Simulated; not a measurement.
# Eu2TiO4: parallel and opposed starts, part 2 of 2

Wanted: the moments of Eu2TiO4 and the energy of each order that was tried.

Plane-wave spin-polarised DFT; first run at PBEsol with U = 6 eV on Eu f and U = 3 eV on Ti d; each input names its own settings.

So far, largest site moment (μB): step 2 (run 1 (ferro +++)) 6.67; step 3 (order 2, typed as ferri ++−) 6.67.

### 4. Start 3: antiferro q=(0,1/2,0) +−+−+−

Level of this step: PBEsol with U = 6 eV on Eu f and U = 3 eV on Ti d; plane-wave spin-polarised DFT, collinear, default PAW files, self-consistent single point.

Wavevectors q are in fractions of the reciprocal vectors of the first cell as typed.

The shells start from the occupation matrices of the lowest run so far, in the hope that the orders share one orbital state.

The cell is doubled to 14 atoms to hold this order.

Input file input.yaml:

```yaml
crystal:
  lattice:
    - [-1.94444477, 1.94444477, 6.1783365802]
    - [3.88888954, -3.88888954, 12.3566731604]
    - [1.94444477, 1.94444477, -6.1783365802]
  atoms:
    - { symbol: Eu, position: [0.35580794, 0.17790397, 0.0], spin: 7.0 }
    - { symbol: Eu, position: [0.35580794, 0.67790397, 0.0], spin: -7.0 }
    - { symbol: Eu, position: [0.64419206, 0.32209603, 0.0], spin: 7.0 }
    - { symbol: Eu, position: [0.64419206, 0.82209603, 0.0], spin: -7.0 }
    - { symbol: Ti, position: [0.0, 0.0, 0.0], spin: 1.0 }
    - { symbol: Ti, position: [0.0, 0.5, 0.0], spin: -1.0 }
    - { symbol: O, position: [0.16300337, 0.081501685, 0.0] }
    - { symbol: O, position: [0.16300337, 0.581501685, 0.0] }
    - { symbol: O, position: [0.83699664, 0.41849832, 0.0] }
    - { symbol: O, position: [0.83699664, 0.91849832, 0.0] }
    - { symbol: O, position: [0.5, 0.0, 0.5] }
    - { symbol: O, position: [0.5, 0.5, 0.5] }
    - { symbol: O, position: [0.0, 0.25, 0.5] }
    - { symbol: O, position: [0.0, 0.75, 0.5] }
magnetization:
  spin_polarized: true
kpoints:
  mp_grid: { grid: [12, 6, 12] }
hamiltonian:
  xc: pbesol
  hubbard:
    occupation_matrices:
      a0_more:
        matrix:
          - [0.9871, 0.0, 0.0, 0.0, 0.0, 0.0, 0.0]
          - [0.0, 0.9937, 0.0, 0.0, 0.0, -0.0011, 0.0]
          - [0.0, 0.0, 0.9937, 0.0, 0.0, 0.0, 0.0011]
          - [0.0, 0.0, 0.0, 0.9936, 0.0, 0.0, 0.0]
          - [0.0, 0.0, 0.0, 0.0, 0.9763, 0.0, 0.0]
          - [0.0, -0.0011, 0.0, 0.0, 0.0, 0.9925, 0.0]
          - [0.0, 0.0, 0.0011, 0.0, 0.0, 0.0, 0.9925]
      a0_less:
        matrix:
          - [0.0042, 0.0, 0.0, 0.0, 0.0, 0.0, 0.0]
          - [0.0, 0.0036, 0.0, 0.0, 0.0, 0.001, 0.0]
          - [0.0, 0.0, 0.0036, 0.0, 0.0, 0.0, -0.001]
          - [0.0, 0.0, 0.0, 0.0033, 0.0, 0.0, 0.0]
          - [0.0, 0.0, 0.0, 0.0, 0.002, 0.0, 0.0]
          - [0.0, 0.001, 0.0, 0.0, 0.0, 0.0027, 0.0]
          - [0.0, 0.0, -0.001, 0.0, 0.0, 0.0, 0.0027]
      a1_more:
        matrix:
          - [0.9871, 0.0, 0.0, 0.0, 0.0, 0.0, 0.0]
          - [0.0, 0.9937, 0.0, 0.0, 0.0, -0.0011, 0.0]
          - [0.0, 0.0, 0.9937, 0.0, 0.0, 0.0, 0.0011]
          - [0.0, 0.0, 0.0, 0.9936, 0.0, 0.0, 0.0]
          - [0.0, 0.0, 0.0, 0.0, 0.9763, 0.0, 0.0]
          - [0.0, -0.0011, 0.0, 0.0, 0.0, 0.9925, 0.0]
          - [0.0, 0.0, 0.0011, 0.0, 0.0, 0.0, 0.9925]
      a1_less:
        matrix:
          - [0.0042, 0.0, 0.0, 0.0, 0.0, 0.0, 0.0]
          - [0.0, 0.0036, 0.0, 0.0, 0.0, 0.001, 0.0]
          - [0.0, 0.0, 0.0036, 0.0, 0.0, 0.0, -0.001]
          - [0.0, 0.0, 0.0, 0.0033, 0.0, 0.0, 0.0]
          - [0.0, 0.0, 0.0, 0.0, 0.002, 0.0, 0.0]
          - [0.0, 0.001, 0.0, 0.0, 0.0, 0.0027, 0.0]
          - [0.0, 0.0, -0.001, 0.0, 0.0, 0.0, 0.0027]
      a2_more:
        matrix:
          - [0.3086, 0.0, 0.0, 0.0, 0.0]
          - [0.0, 0.1922, 0.0, 0.0, 0.0]
          - [0.0, 0.0, 0.1922, 0.0, 0.0]
          - [0.0, 0.0, 0.0, 0.2918, 0.0]
          - [0.0, 0.0, 0.0, 0.0, 0.1936]
      a2_less:
        matrix:
          - [0.3056, 0.0, 0.0, 0.0, 0.0]
          - [0.0, 0.1654, 0.0, 0.0, 0.0]
          - [0.0, 0.0, 0.1654, 0.0, 0.0]
          - [0.0, 0.0, 0.0, 0.2881, 0.0]
          - [0.0, 0.0, 0.0, 0.0, 0.1583]
    sites:
      - { site: 0, l: f, u_eff: 6.0, starting_ns: [{ spin: up, occupation_matrix: a0_more }, { spin: down, occupation_matrix: a0_less }] }
      - { site: 1, l: f, u_eff: 6.0, starting_ns: [{ spin: up, occupation_matrix: a0_less }, { spin: down, occupation_matrix: a0_more }] }
      - { site: 2, l: f, u_eff: 6.0, starting_ns: [{ spin: up, occupation_matrix: a1_more }, { spin: down, occupation_matrix: a1_less }] }
      - { site: 3, l: f, u_eff: 6.0, starting_ns: [{ spin: up, occupation_matrix: a1_less }, { spin: down, occupation_matrix: a1_more }] }
      - { site: 4, l: d, u_eff: 3.0, starting_ns: [{ spin: up, occupation_matrix: a2_more }, { spin: down, occupation_matrix: a2_less }] }
      - { site: 5, l: d, u_eff: 3.0, starting_ns: [{ spin: up, occupation_matrix: a2_less }, { spin: down, occupation_matrix: a2_more }] }
    projectors: ortho-atomic
scf:
  occupations: { method: fermi_dirac, width: 0.05 }
  lower_state_search: "off"
checkpoint:
  write: ground.run
  compress: false
  write_wavefunctions: false
  write_every: 100000
```

Launch:

```sh
dft run input.yaml --threads 4 --pin off --max-ram 8192MiB --backend cpu --events-out ev --progress --plain --runs-dir out
```

Numbers of over 12 decimals in the logs are rounded to 6 here.

What it wrote:

```text
[...]
Crystal: 14 atoms, lattice volume = 186.876 Å³
Basis set: ecut = 420 eV, 3711 PW (Γ), FFT grids on a1+a3, a2+2a3, a3
Bands: 102, of which v1, the nominal top of the filled ones, is band 70 counted from 1 (69 counted from 0)
Symmetry: 2 space group operations
[...]
k-points: 242 of 864 (time reversal used)
[...]
Free energy (F): -44108.912297 eV
[...]
Internal energy: -44108.912133 eV  (E = F + TS)
E sigma→0 (E₀):  -44108.912215 eV
Entropy (-TS):   -0.000164 eV (-0.012 meV/atom)
Fermi energy:    13.116817 eV
[...]
--- Specified on-site occupations, and those of the state reported ---
  electrons in the specified blocks: 32.3284 specified, 32.3331 found
[...]
and 4 further, of a largest change up to 0.0003
Occupation matrices written to <dir>
[key lines of the parts left out:]
SCF converged after 16 iterations
Magnetization: 0.0000 μB (70.0000 up, 70.0000 down)
```

The job ended after 5.2 min (4 threads of Arm Neoverse V1, shared host; peak memory 6.1 GiB).

Site moment by atom:

```csv
atom,site moment (μB)
Eu1,6.67
Eu2,-6.67
Eu3,6.67
Eu4,-6.67
Ti5,0.00
Ti6,0.00
O7,-0.02
O8,0.02
O9,-0.02
O10,0.02
O11,0.00
O12,0.00
O13,-0.02
O14,0.02
```

The run ends antiferromagnetic, with moments up to 6.67 μB; some typed moments fell under 0.15 μB, 1.28 meV an atom above the first run in free energy.

### 5. Start 4: antiferro q=(0,0,1/2) +−+−−+

A self-consistent run from these starting moments shows which magnetic state they lead to.

To compare like with like, the orbital state of the lowest run so far is carried over.

The cell is doubled to 14 atoms to hold this order.

This run holds the same structure in another cell (b 13.525 → 6.763 Å, c 6.763 → 13.525 Å).

input.yaml, as its differences from that of step 4:

```diff
@@ -3,19 +3,19 @@
     - [-1.94444477, 1.94444477, 6.1783365802]
-    - [3.88888954, -3.88888954, 12.3566731604]
-    - [1.94444477, 1.94444477, -6.1783365802]
+    - [1.94444477, -1.94444477, 6.1783365802]
+    - [3.88888954, 3.88888954, -12.3566731604]
   atoms:
-    - { symbol: Eu, position: [0.35580794, 0.17790397, 0.0], spin: 7.0 }
-    - { symbol: Eu, position: [0.35580794, 0.67790397, 0.0], spin: -7.0 }
-    - { symbol: Eu, position: [0.64419206, 0.32209603, 0.0], spin: 7.0 }
-    - { symbol: Eu, position: [0.64419206, 0.82209603, 0.0], spin: -7.0 }
-    - { symbol: Ti, position: [0.0, 0.0, 0.0], spin: 1.0 }
-    - { symbol: Ti, position: [0.0, 0.5, 0.0], spin: -1.0 }
-    - { symbol: O, position: [0.16300337, 0.081501685, 0.0] }
-    - { symbol: O, position: [0.16300337, 0.581501685, 0.0] }
-    - { symbol: O, position: [0.83699664, 0.41849832, 0.0] }
-    - { symbol: O, position: [0.83699664, 0.91849832, 0.0] }
-    - { symbol: O, position: [0.5, 0.0, 0.5] }
-    - { symbol: O, position: [0.5, 0.5, 0.5] }
-    - { symbol: O, position: [0.0, 0.25, 0.5] }
-    - { symbol: O, position: [0.0, 0.75, 0.5] }
+    - { symbol: Eu, position: [0.35580794, 0.35580794, 0.0], spin: 7.0 }
+    - { symbol: Eu, position: [0.35580794, 0.35580794, 0.5], spin: -7.0 }
+    - { symbol: Eu, position: [0.64419206, 0.64419206, 0.0], spin: 7.0 }
+    - { symbol: Eu, position: [0.64419206, 0.64419206, 0.5], spin: -7.0 }
+    - { symbol: Ti, position: [0.0, 0.0, 0.0], spin: -1.0 }
+    - { symbol: Ti, position: [0.0, 0.0, 0.5], spin: 1.0 }
+    - { symbol: O, position: [0.16300337, 0.16300337, 0.0] }
+    - { symbol: O, position: [0.16300337, 0.16300337, 0.5] }
+    - { symbol: O, position: [0.83699664, 0.83699664, 0.0] }
+    - { symbol: O, position: [0.83699664, 0.83699664, 0.5] }
+    - { symbol: O, position: [0.5, 0.0, 0.25] }
+    - { symbol: O, position: [0.5, 0.0, 0.75] }
+    - { symbol: O, position: [0.0, 0.5, 0.25] }
+    - { symbol: O, position: [0.0, 0.5, 0.75] }
 magnetization:
@@ -23,3 +23,3 @@
 kpoints:
-  mp_grid: { grid: [12, 6, 12] }
+  mp_grid: { grid: [12, 12, 6] }
 hamiltonian:
@@ -83,4 +83,4 @@
       - { site: 3, l: f, u_eff: 6.0, starting_ns: [{ spin: up, occupation_matrix: a1_less }, { spin: down, occupation_matrix: a1_more }] }
-      - { site: 4, l: d, u_eff: 3.0, starting_ns: [{ spin: up, occupation_matrix: a2_more }, { spin: down, occupation_matrix: a2_less }] }
-      - { site: 5, l: d, u_eff: 3.0, starting_ns: [{ spin: up, occupation_matrix: a2_less }, { spin: down, occupation_matrix: a2_more }] }
+      - { site: 4, l: d, u_eff: 3.0, starting_ns: [{ spin: up, occupation_matrix: a2_less }, { spin: down, occupation_matrix: a2_more }] }
+      - { site: 5, l: d, u_eff: 3.0, starting_ns: [{ spin: up, occupation_matrix: a2_more }, { spin: down, occupation_matrix: a2_less }] }
     projectors: ortho-atomic
```

What it wrote:

```text
[...]
Crystal: 14 atoms, lattice volume = 186.876 Å³
Basis set: ecut = 420 eV, 3675 PW (Γ), FFT grids on a1+a2+a3, a2, −a1+a2
Bands: 102, of which v1, the nominal top of the filled ones, is band 70 counted from 1 (69 counted from 0)
Symmetry: 8 space group operations
[...]
k-points: 154 of 864
[...]
Starting moments: Σ|m| = 30 μB on 6 of 14 sites
[...]
Free energy (F): -44108.909569 eV
[...]
Internal energy: -44108.909370 eV  (E = F + TS)
E sigma→0 (E₀):  -44108.909470 eV
Entropy (-TS):   -0.000199 eV (-0.014 meV/atom)
Fermi energy:    13.132939 eV
[...]
--- Specified on-site occupations, and those of the state reported ---
  electrons in the specified blocks: 32.3284 specified, 32.3336 found
[...]
and 4 further, of a largest change up to 0.0003
Occupation matrices written to <dir>
[key lines of the parts left out:]
SCF converged after 18 iterations
Magnetization: 0.0000 μB (70.0000 up, 70.0000 down)
```

Wall time 1.8 min (4 threads); peak memory 4.3 GiB; 7.2 min of CPU time.

The run ends antiferromagnetic, with moments up to 6.66 μB; some typed moments fell under 0.15 μB, 1.47 meV an atom above the first run in free energy.

### 6. Run 5 (ferro +++)

The density is converged from the given moments; the state reached depends on that start.

The same order again, its shells started from the orbital state of the lowest run.

input.yaml, as its differences from that of step 5:

```diff
@@ -4,18 +4,11 @@
     - [1.94444477, -1.94444477, 6.1783365802]
-    - [3.88888954, 3.88888954, -12.3566731604]
+    - [1.94444477, 1.94444477, -6.1783365802]
   atoms:
     - { symbol: Eu, position: [0.35580794, 0.35580794, 0.0], spin: 7.0 }
-    - { symbol: Eu, position: [0.35580794, 0.35580794, 0.5], spin: -7.0 }
     - { symbol: Eu, position: [0.64419206, 0.64419206, 0.0], spin: 7.0 }
-    - { symbol: Eu, position: [0.64419206, 0.64419206, 0.5], spin: -7.0 }
-    - { symbol: Ti, position: [0.0, 0.0, 0.0], spin: -1.0 }
-    - { symbol: Ti, position: [0.0, 0.0, 0.5], spin: 1.0 }
+    - { symbol: Ti, position: [0.0, 0.0, 0.0], spin: 1.0 }
     - { symbol: O, position: [0.16300337, 0.16300337, 0.0] }
-    - { symbol: O, position: [0.16300337, 0.16300337, 0.5] }
     - { symbol: O, position: [0.83699664, 0.83699664, 0.0] }
-    - { symbol: O, position: [0.83699664, 0.83699664, 0.5] }
-    - { symbol: O, position: [0.5, 0.0, 0.25] }
-    - { symbol: O, position: [0.5, 0.0, 0.75] }
-    - { symbol: O, position: [0.0, 0.5, 0.25] }
-    - { symbol: O, position: [0.0, 0.5, 0.75] }
+    - { symbol: O, position: [0.5, 0.0, 0.5] }
+    - { symbol: O, position: [0.0, 0.5, 0.5] }
 magnetization:
@@ -23,3 +16,3 @@
 kpoints:
-  mp_grid: { grid: [12, 12, 6] }
+  mp_grid: { grid: [12, 12, 12] }
 hamiltonian:
@@ -80,7 +73,4 @@
       - { site: 0, l: f, u_eff: 6.0, starting_ns: [{ spin: up, occupation_matrix: a0_more }, { spin: down, occupation_matrix: a0_less }] }
-      - { site: 1, l: f, u_eff: 6.0, starting_ns: [{ spin: up, occupation_matrix: a0_less }, { spin: down, occupation_matrix: a0_more }] }
-      - { site: 2, l: f, u_eff: 6.0, starting_ns: [{ spin: up, occupation_matrix: a1_more }, { spin: down, occupation_matrix: a1_less }] }
-      - { site: 3, l: f, u_eff: 6.0, starting_ns: [{ spin: up, occupation_matrix: a1_less }, { spin: down, occupation_matrix: a1_more }] }
-      - { site: 4, l: d, u_eff: 3.0, starting_ns: [{ spin: up, occupation_matrix: a2_less }, { spin: down, occupation_matrix: a2_more }] }
-      - { site: 5, l: d, u_eff: 3.0, starting_ns: [{ spin: up, occupation_matrix: a2_more }, { spin: down, occupation_matrix: a2_less }] }
+      - { site: 1, l: f, u_eff: 6.0, starting_ns: [{ spin: up, occupation_matrix: a1_more }, { spin: down, occupation_matrix: a1_less }] }
+      - { site: 2, l: d, u_eff: 3.0, starting_ns: [{ spin: up, occupation_matrix: a2_more }, { spin: down, occupation_matrix: a2_less }] }
     projectors: ortho-atomic
```

What it wrote:

```text
[...]
Crystal: 7 atoms, lattice volume = 93.438 Å³
Basis set: ecut = 420 eV, 1889 PW (Γ), FFT grids on a1+a3, a2+a3, a3
Bands: 51, of which v1, the nominal top of the filled ones, is band 35 counted from 1 (34 counted from 0)
Symmetry: 16 space group operations
[...]
k-points: 163 of 1728
[...]
Starting moments: Σ|m| = 15 μB on 3 of 7 sites
[...]
Free energy (F): -22054.465080 eV
[...]
Internal energy: -22054.464923 eV  (E = F + TS)
E sigma→0 (E₀):  -22054.465001 eV
Entropy (-TS):   -0.000157 eV (-0.022 meV/atom)
Fermi energy:    13.155985 eV
[...]
--- Specified on-site occupations, and those of the state reported ---
  electrons in the specified blocks: 16.1642 specified, 16.1625 found
[...]
Occupation matrices written to <dir>
[key lines of the parts left out:]
SCF converged after 18 iterations
Magnetization: 13.9998 μB (41.9999 up, 28.0001 down)
```

The job ended after 54 s (4 threads; peak memory 1.5 GiB; 3.3 min of CPU time).

The run ends ferromagnetic, with moments up to 6.67 μB; some typed moments fell under 0.15 μB.

It ends on the same state as the earlier run of this order.

### 7. Energies of the orders

Lowest of the starts tried; no proof of the ground state; magnetic atoms are those with over 0.25 μB in the lowest state with moments; «order kept» is no where a typed moment turned over or fell under 0.15 μB. Ranking, by row:

```csv
typed order,final state,order kept,energy over the lowest (meV an atom),energy (meV a magnetic atom),largest moment (μB),net moment (μB a cell),atoms
ferri ++-,ferromagnetic,no,0,0,6.667,14,7
ferro +++,ferromagnetic,no,0,0,6.667,14,7
"antiferro q=(0,1/2,0) +-+-+-",antiferromagnetic,no,1.276,4.466,6.665,0,14
"antiferro q=(0,0,1/2) +-+--+",antiferromagnetic,no,1.471,5.148,6.664,0,14
```

### 8. What came out

* lowest state found: ferromagnetic (typed ferri ++−)
* largest site moment in that state: 6.67 μB
* net moment a cell in that state: 14 μB
* next state: antiferromagnetic, 4.47 meV a magnetic atom higher

**Reading.** Of the runs that finished, the ferromagnetic state from the start «ferri ++−» lies lowest, with moments up to 6.67 μB, 4.5 meV a magnetic atom below the next, an antiferromagnetic state.

What this leaves open: Only 3 distinct collinear end states were compared; further patterns, canted and longer-period orders are not in the ranking. The cell is a computed entry of a database, at its computed volume; whether it is the phase that this substance takes at low temperature was not checked, so the results belong to this structure alone. The program's own search for lower states was off in the run that this rests on. The 4f shell is half filled, so it carries no orbital moment to first order.

[Logs and program files are shortened in this print: banners, set-up blocks, solver, clock and traceback lines can be left out without a mark of their own.]

[Logs are printed without paths, hosts, clocks, repeated set-up lines and the standing remarks that a program may print on its own settings, such as how far it seeks lower states.]

[Hosts, paths, dates, database ids (printed as entryN), source tags and the programs' standing remarks are cut or masked in the printed files.]

[Where a cell is said to come from a database of computed structures, the database is the Materials Project.]
